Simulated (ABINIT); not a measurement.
## LiBr (Fm-3m): a self-consistent loop beyond G0W0, cycle by cycle

Wanted: G0W0 and self-consistent gaps of LiBr (Fm-3m), with the cost of the cycles.

Calculated with ABINIT 10.8.3; PBE and many-body steps on it, plane waves.

## (1) Set-up

The structure is cubic, space group Fm-3m (No. 225). Conventional cell: a = 5.501 Å, b = 5.501 Å, c = 5.501 Å, α = 90.00°, β = 90.00°, γ = 90.00°. Li has 6 Br at 2.75 Å nearest. Nearest to Br lie 6 Li at 2.75 Å. Farther neighbours and most contacts between anions are not listed.

The cell and positions come from the Crystallography Open Database and are kept as given unless a step says otherwise.

## (2) Empty states on the mesh, 4×4×4 mesh, 149 bands

This step: ABINIT 10.8.3; DFT, PBE, plane waves, norm-conserving pseudopotentials.

The sums over transitions need many empty states on a uniform mesh; this step solves for them.

Contents of run.abi:

```
acell 3*1.0 Angstrom
rprim 
  0.000000000000 2.750650000000 2.750650000000
  2.750650000000 0.000000000000 2.750650000000
  2.750650000000 2.750650000000 0.000000000000
ntypat 2
znucl 3 35
natom 2
typat 1 2
xred 
  0.000000000000 0.000000000000 0.000000000000
  0.500000000000 0.500000000000 0.500000000000
pp_dirpath "pseudos"
pseudos "Li.upf, Br.upf"
ecut 33
ngkpt 4 4 4
nshiftk 1
shiftk 0 0 0
kptopt 1
chksymbreak 0
irdden 1
istwfk *1
nband 149
prtvol 0
optdriver 6
gwr_task "HDIAGO"
paral_kgb 0
occopt 1
indata_prefix "in"
outdata_prefix "out"
tmpdata_prefix "tmp"
```

On the command line:

```sh
OMP_NUM_THREADS=1 mpirun -n 4 abinit run.abi > log
```

Log:

```text
.Version 10.8.3 of ABINIT. v10.8.2 released Aug 2026.

 Symmetries : space group Fm -3 m (#225); Bravais cF (face-center cubic)
[... echo of the input left out ...]
== DATASET  1 ==================================================================
-   mpi_nproc: 4, omp_nthreads: 1 (-1 if OMP is not activated)

--- !DatasetInfo
iteration_state: {dtset: 1, }
dimensions: {natom: 2, nkpt: 8, mband: 149, nsppol: 1, nspinor: 1, nspden: 1, mpw: 2637, }
cutoff_energies: {ecut:  33.0, pawecutdg:  -1.0, }
[...]
Direct band gap semiconductor
 Fundamental gap:     4.938 (eV)
   VBM:     0.621 (eV) at k: [ 0.0000E+00,  0.0000E+00,  0.0000E+00]
   CBM:     5.559 (eV) at k: [ 0.0000E+00,  0.0000E+00,  0.0000E+00]
 Direct gap:         4.938 (eV) at k: [ 0.0000E+00,  0.0000E+00,  0.0000E+00]

== END DATASET(S) ==============================================================
================================================================================

 -outvars: echo values of variables after computation  --------
           etotal      0.0000000000E+00
            nband         149
             nkpt           8
          spgroup         225
 [... the other variables as echoed above ...]

 Calculation completed.
```

Run time: 33 s. Hardware: 4 MPI ranks of Intel Xeon Platinum 8259CL at 2.50GHz (Skylake/Cascade Lake), shared host; peak memory 1.7 GiB.

This step gave:

```yaml
gap: 4.938 eV
k_of_the_valence_top: 0, 0, 0
k_of_the_conduction_bottom: 0, 0, 0
least_direct_gap: 4.938 eV
k_points_computed: 8
lowest_point_of_the_top_converged_band_above_the_valence_top: 119.2589 eV
```

On this mesh the gap is 4.938 eV.

The density comes from a self-consistent run that is not shown.

## (3) Screening, 4×4×4 mesh, 141 bands, screening to 190.5 eV

The RPA dielectric matrix is built and inverted for each q.

This step: RPA screening on PBE, plane waves, norm-conserving pseudopotentials.

Edit run.abi of step 2 so:

```diff
@@ -20,10 +20,11 @@
 chksymbreak 0
-irdden 1
 istwfk *1
-nband 149
-prtvol 0
-optdriver 6
-gwr_task "HDIAGO"
-paral_kgb 0
 occopt 1
+irdwfk 1
+optdriver 3
+nband 141
+ecuteps 7
+inclvkb 2
+awtr 1
+symchi 1
 indata_prefix "in"
```

Log:

```text
.Version 10.8.3 of ABINIT. v10.8.2 released Aug 2026.

 Symmetries : space group Fm -3 m (#225); Bravais cF (face-center cubic)
[... echo of the input left out ...]
== DATASET  1 ==================================================================
-   mpi_nproc: 4, omp_nthreads: 1 (-1 if OMP is not activated)

--- !DatasetInfo
iteration_state: {dtset: 1, }
dimensions: {natom: 2, nkpt: 8, mband: 141, nsppol: 1, nspinor: 1, nspden: 1, mpw: 2637, }
cutoff_energies: {ecut:  33.0, pawecutdg:  -1.0, }
electrons: {nelect:   1.00000000E+01, charge:   0.00000000E+00, occopt:   1.00000000E+00, tsmear:   1.00000000E-02, }

 SCREENING: Calculation of the susceptibility and dielectric matrices

 Based on a program developped by R.W. Godby, V. Olevano, G. Onida, and L. Reining.
 Incorporated in ABINIT by V. Olevano, G.-M. Rignanese, and M. Torrent.
.Using double precision arithmetic ; gwpc =  8

[... cell and pseudopotentials left out ...]
--------------------------------------------------------------------------------

 ==== K-mesh for the wavefunctions ====
 Number of points in the irreducible wedge :     8
[... list of points left out ...]
 Together with 48 symmetry operations and time-reversal symmetry
 yields    64 points in the full Brillouin Zone.

 ==== Q-mesh for the screening function ====
 Number of points in the irreducible wedge :     8
[... list of points left out ...]
 Together with 48 symmetry operations and time-reversal symmetry
 yields    64 points in the full Brillouin Zone.

 setmesh: FFT mesh size selected  =    27x   27x   27
          total number of points  =        19683

 vcoul_init : cutoff-mode = AUXILIARY_FUNCTION
 q-points for optical limit:   1
     1)      0.000010    0.000020    0.000030

- screening: taking advantage of time-reversal symmetry
- Maximum band index for partially occupied states nbvw = 5
- Remaining bands to be divided among processors   nbcw = 136
- Number of bands treated by each node ~34

 Number of electrons calculated from density =   10.0000; Expected =   10.0000
 average of density, n =  0.035601
 r_s =    1.8857
 omega_plasma =   18.2008 [eV]

 calculating chi0 at frequencies [eV] :
  1    0.000000E+00    0.000000E+00
  2    0.000000E+00    1.820075E+01

--------------------------------------------------------------------------------
  q-point number  1        q = ( 0.000000, 0.000000, 0.000000) [r.l.u.]
--------------------------------------------------------------------------------
[... chi0 elements left out ...]
 For q-point:  0.000010 0.000020 0.000030
  dielectric constant =   3.3401
  dielectric constant without local fields =   3.9516

  Average fulfillment of the sum rule on Im[epsilon] for q-point    1 :     90.95  [%]
[... wings left out ...]
  q-point number  2        q = ( 0.250000, 0.000000, 0.000000) [r.l.u.]
--------------------------------------------------------------------------------
[... chi0 elements left out ...]
  Average fulfillment of the sum rule on Im[epsilon] for q-point    2 :     96.61  [%]

 [... 6 further q-points ...]
```

Run time: 24 s. Hardware: 4 MPI ranks; peak memory 0.79 GiB.

This step gave:

```yaml
eps_infinity_with_local_fields_on_this_mesh_along_the_program_s_q_direction: 3.340
the_same_without_local_fields: 3.952
plasma_frequency: 18.20 eV
plane_waves_in_the_screening_matrix: 259
```

Local fields lower ε∞ by 15 %. On a Γ-centred mesh this coarse the value itself is usually too large, while a short band sum pulls it down.

## (4) G0W0

The self-energy is evaluated for the states that the input lists, and the levels follow from it, in one-shot runs by the linearised quasiparticle equation.

This step: G0W0 on PBE, plane waves, norm-conserving pseudopotentials.

Edit run.abi of step 3 so:

```diff
@@ -23,8 +23,15 @@
 irdwfk 1
-optdriver 3
+optdriver 4
 nband 141
+gwcalctyp 0
+ecutsigx 33
+symsigma 1
+nkptgw 1
+kptgw 
+  0.0000000000 0.0000000000 0.0000000000
+bdgw 
+  3 9
 ecuteps 7
-inclvkb 2
-awtr 1
-symchi 1
+irdscr 1
+ppmodel 1
 indata_prefix "in"
```

Log:

```text
.Version 10.8.3 of ABINIT. v10.8.2 released Aug 2026.

 Symmetries : space group Fm -3 m (#225); Bravais cF (face-center cubic)
[... echo of the input left out ...]
== DATASET  1 ==================================================================
-   mpi_nproc: 4, omp_nthreads: 1 (-1 if OMP is not activated)

--- !DatasetInfo
iteration_state: {dtset: 1, }
dimensions: {natom: 2, nkpt: 8, mband: 141, nsppol: 1, nspinor: 1, nspden: 1, mpw: 2637, }
cutoff_energies: {ecut:  33.0, pawecutdg:  -1.0, }
electrons: {nelect:   1.00000000E+01, charge:   0.00000000E+00, occopt:   1.00000000E+00, tsmear:   1.00000000E-02, }

 SIGMA: Calculation of the GW corrections

 Based on a program developped by R.W. Godby, V. Olevano, G. Onida, and L. Reining.
 Incorporated in ABINIT by V. Olevano, G.-M. Rignanese, and M. Torrent.
.Using double precision arithmetic ; gwpc =  8

[... cell and pseudopotentials left out ...]
--------------------------------------------------------------------------------

 ==== K-mesh for the wavefunctions ====
 Number of points in the irreducible wedge :     8
[... list of points left out ...]
 Together with 48 symmetry operations and time-reversal symmetry
 yields    64 points in the full Brillouin Zone.

 ==== Q-mesh for screening function ====
 Number of points in the irreducible wedge :     8
[... list of points left out ...]
 Together with 48 symmetry operations and time-reversal symmetry
 yields    64 points in the full Brillouin Zone.

 vcoul_init : cutoff-mode = AUXILIARY_FUNCTION
 q-points for optical limit:   1
     1)      0.000010    0.000020    0.000030
 setmesh: FFT mesh size selected  =    40x   40x   40
          total number of points  =        64000

 Number of electrons calculated from density =   10.0000; Expected =   10.0000
 average of density, n =  0.035601
 r_s =    1.8857
 omega_plasma =   18.2008 [eV]

 === KS Band Gaps ===
  >>>> For spin  1
   Minimum direct gap =   4.9381 [eV], located at k-point      :   0.0000  0.0000  0.0000
   Fundamental gap    =   4.9381 [eV], Top of valence bands at :   0.0000  0.0000  0.0000
                                       Bottom of conduction at :   0.0000  0.0000  0.0000
 SIGMA fundamental parameters:
 PLASMON POLE MODEL  1
 number of plane-waves for SigmaX                 2637
 number of plane-waves for SigmaC and W            259
 number of plane-waves for wavefunctions          2637
 number of bands                                   141
 number of independent spin polarizations            1
 number of spinorial components                      1
 number of k-points in IBZ                           8
 number of q-points in IBZ                           8
 number of symmetry operations                      48
 number of k-points in BZ                           64
 number of q-points in BZ                           64
 number of frequencies for dSigma/dE                 9
 frequency step for dSigma/dE [eV]                0.25
 number of omega for Sigma on real axis              0
 max omega for Sigma on real axis  [eV]           0.00
 zcut for avoiding poles [eV]                     0.10

 EPSILON^-1 parameters (SCR file):
 dimension of the eps^-1 matrix on file            259
 dimension of the eps^-1 matrix used               259
 number of plane-waves for wavefunctions          2637
 number of bands                                   141
 number of q-points in IBZ                           8
 number of frequencies                               2
 number of real frequencies                          1
 number of imag frequencies                          1

 matrix elements of self-energy operator (all in [eV])

 Perturbative Calculation

--- !SelfEnergy_ee
iteration_state: {dtset: 1, }
kpoint     : [   0.000,    0.000,    0.000, ]
spin       : 1
KS_gap     :    4.938
QP_gap     :    7.073
Delta_QP_KS:    2.135
data: !SigmaeeData |
     Band     E0 <VxcDFT>   SigX SigC(E0)      Z dSigC/dE  Sig(E)    E-E0       E
        3   0.621 -13.199 -16.749   1.706   0.805  -0.242 -14.684  -1.485  -0.864
        4   0.621 -13.199 -16.749   1.706   0.805  -0.242 -14.684  -1.485  -0.864
        5   0.621 -13.199 -16.749   1.706   0.805  -0.242 -14.684  -1.485  -0.864
        6   5.559  -8.498  -4.276  -3.448   0.839  -0.191  -7.848   0.650   6.209
        7  11.140  -8.410  -3.721  -3.725   0.832  -0.202  -7.608   0.803  11.943
        8  11.140  -8.410  -3.721  -3.725   0.832  -0.202  -7.608   0.803  11.943
        9  11.140  -8.410  -3.721  -3.725   0.832  -0.202  -7.608   0.803  11.943

== END DATASET(S) ==============================================================
================================================================================

 -outvars: echo values of variables after computation  --------
           etotal      0.0000000000E+00
            nband         141
             nkpt           8
          spgroup         225
 [... the other variables as echoed above ...]

 Calculation completed.
```

Run time: 12 s. Hardware: 4 MPI ranks; peak memory 0.79 GiB.

Numbers from this step:

```yaml
g0w0_gap_on_the_points_computed: 7.073 eV
starting_gap_on_the_mesh: 4.938 eV
k_of_the_valence_top: 0, 0, 0
k_of_the_conduction_bottom: 0, 0, 0
z_at_the_valence_top: 0.805
z_at_the_conduction_bottom: 0.839
least_direct_g0w0_gap_on_the_computed_points: 7.073 eV
```

The gap on the mesh goes from 4.94 eV to 7.07 eV, a correction of +2.13 eV.

## (5) QSGW, cycle 1

This step: QSGW on PBE, plane waves, norm-conserving pseudopotentials.

Edit run.abi of step 4 so:

```diff
@@ -25,10 +25,24 @@
 nband 141
-gwcalctyp 0
+gwcalctyp 28
 ecutsigx 33
-symsigma 1
-nkptgw 1
+symsigma 0
+nkptgw 8
 kptgw 
   0.0000000000 0.0000000000 0.0000000000
+  0.2500000000 0.0000000000 0.0000000000
+  0.5000000000 0.0000000000 0.0000000000
+  0.2500000000 0.2500000000 0.0000000000
+  0.5000000000 0.2500000000 0.0000000000
+  -0.2500000000 0.2500000000 0.0000000000
+  0.5000000000 0.5000000000 0.0000000000
+  -0.2500000000 0.5000000000 0.2500000000
 bdgw 
-  3 9
+  1 15
+  1 15
+  1 15
+  1 15
+  1 15
+  1 15
+  1 15
+  1 15
 ecuteps 7
@@ -36,2 +50,3 @@
 ppmodel 1
+rhoqpmix 0.3
 indata_prefix "in"
```

Log:

```text
.Version 10.8.3 of ABINIT. v10.8.2 released Aug 2026.

 Symmetries : space group Fm -3 m (#225); Bravais cF (face-center cubic)
[... echo of the input left out ...]
== DATASET  1 ==================================================================
-   mpi_nproc: 4, omp_nthreads: 1 (-1 if OMP is not activated)

--- !DatasetInfo
iteration_state: {dtset: 1, }
dimensions: {natom: 2, nkpt: 8, mband: 141, nsppol: 1, nspinor: 1, nspden: 1, mpw: 2637, }
cutoff_energies: {ecut:  33.0, pawecutdg:  -1.0, }
electrons: {nelect:   1.00000000E+01, charge:   0.00000000E+00, occopt:   1.00000000E+00, tsmear:   1.00000000E-02, }

 SIGMA: Calculation of the GW corrections

 Based on a program developped by R.W. Godby, V. Olevano, G. Onida, and L. Reining.
 Incorporated in ABINIT by V. Olevano, G.-M. Rignanese, and M. Torrent.
.Using double precision arithmetic ; gwpc =  8

[... cell and pseudopotentials left out ...]
--------------------------------------------------------------------------------

 ==== K-mesh for the wavefunctions ====
 Number of points in the irreducible wedge :     8
[... list of points left out ...]
 Together with 48 symmetry operations and time-reversal symmetry
 yields    64 points in the full Brillouin Zone.

 ==== Q-mesh for screening function ====
 Number of points in the irreducible wedge :     8
[... list of points left out ...]
 Together with 48 symmetry operations and time-reversal symmetry
 yields    64 points in the full Brillouin Zone.

 vcoul_init : cutoff-mode = AUXILIARY_FUNCTION
 q-points for optical limit:   1
     1)      0.000010    0.000020    0.000030
 setmesh: FFT mesh size selected  =    40x   40x   40
          total number of points  =        64000

 Number of electrons calculated from density =   10.0000; Expected =   10.0000
[...]
QP_gap     :   10.301
Delta_QP_KS:    2.921
data: !SigmaeeData |
     Band     E_DFT   <VxcDFT>   E(N-1)  <Hhartree>   SigX  SigC[E(N-1)]    Z     dSigC/dE  Sig[E(N)]  DeltaE  E(N)_pert E(N)_diago
[...]
--- !SelfEnergy_ee
iteration_state: {dtset: 1, }
kpoint     : [  -0.250,    0.500,    0.250, ]
spin       : 1
KS_gap     :    9.153
QP_gap     :   12.205
Delta_QP_KS:    3.052
data: !SigmaeeData |
     Band     E_DFT   <VxcDFT>   E(N-1)  <Hhartree>   SigX  SigC[E(N-1)]    Z     dSigC/dE  Sig[E(N)]  DeltaE  E(N)_pert E(N)_diago
[...]
14    21.697    -8.167    21.697    29.864    -2.126    -5.397     1.000     0.000    -7.523     0.644    22.341    22.355
       15    21.697    -8.167    21.697    29.864    -2.126    -5.396     1.000     0.000    -7.523     0.644    22.341    22.356

 New Fermi energy :        9.397073E-02 Ha ,    2.557074E+00 eV
 New Exchange energy :    -4.050858E+00 Ha ,   -1.102295E+02 eV

 === QP Band Gaps ===
  >>>> For spin  1
   Minimum direct gap =   7.5590 [eV], located at k-point      :   0.0000  0.0000  0.0000
   Fundamental gap    =   7.5590 [eV], Top of valence bands at :   0.0000  0.0000  0.0000
                                       Bottom of conduction at :   0.0000  0.0000  0.0000

 writing QP data on file : out_QPS

 Convergence of QP corrections
 >>>>> For spin  1 <<<<<
.  kptgw no:  1; Maximum DeltaE = (  -9.114  -0.005) for band index:  1
.  kptgw no:  2; Maximum DeltaE = (  -9.120   0.022) for band index:  1
.  kptgw no:  3; Maximum DeltaE = (  -9.127   0.017) for band index:  1
[...]
.  kptgw no:  7; Maximum DeltaE = (  -9.116   0.018) for band index:  1
.  kptgw no:  8; Maximum DeltaE = (  -9.132   0.016) for band index:  1

== END DATASET(S) ==============================================================
================================================================================

 -outvars: echo values of variables after computation  --------
           etotal      0.0000000000E+00
            nband         141
             nkpt           8
          spgroup         225
 [... the other variables as echoed above ...]

 Calculation completed.
```

The job ended after 7.9 min (4 MPI ranks; peak memory 1.2 GiB).

This step gave:

| Item | Value |
| --- | --- |
| quasiparticle gap on the mesh | 7.559 eV |
| gap of the density functional on the mesh | 4.938 eV |
| k of the valence top | 0, 0, 0 |
| k of the conduction bottom | 0, 0, 0 |
| Z at the valence top | 1 |
| Z at the conduction bottom | 1 |
| least direct quasiparticle gap on the computed points | 7.559 eV |

Against G0W0 in ABINIT (4×4×4 mesh, 141 bands, screening to 190.5 eV, Godby-Needs plasmon pole), the gap moves by +0.486 eV.

(Continued in part 2 of 3.)

[Paths, hosts, dates, memory and timing lines, banners, echoed tables and standing remarks are left out of the program output.]

[Logs are printed without paths, hosts, clocks, repeated set-up lines and the standing remarks that a program may print on its own settings, such as how far it seeks lower states.]

[Runs of the session that timed out or met a known fault of the program may be left out.]

[Hosts, paths, dates, database ids (printed as entryN), source tags and the programs' standing remarks are cut or masked in the printed files.]

[G0W0 gaps are taken among the corrected bands and points alone; a level outside them can change the order at an edge.]

[Where the unnamed code stands beside ABINIT at settings called matched, ABINIT's density can come from a denser mesh and the files from another edition; pairs whose starting gaps differed by over 0.03 eV were left out, so agreement reads better than it is.]
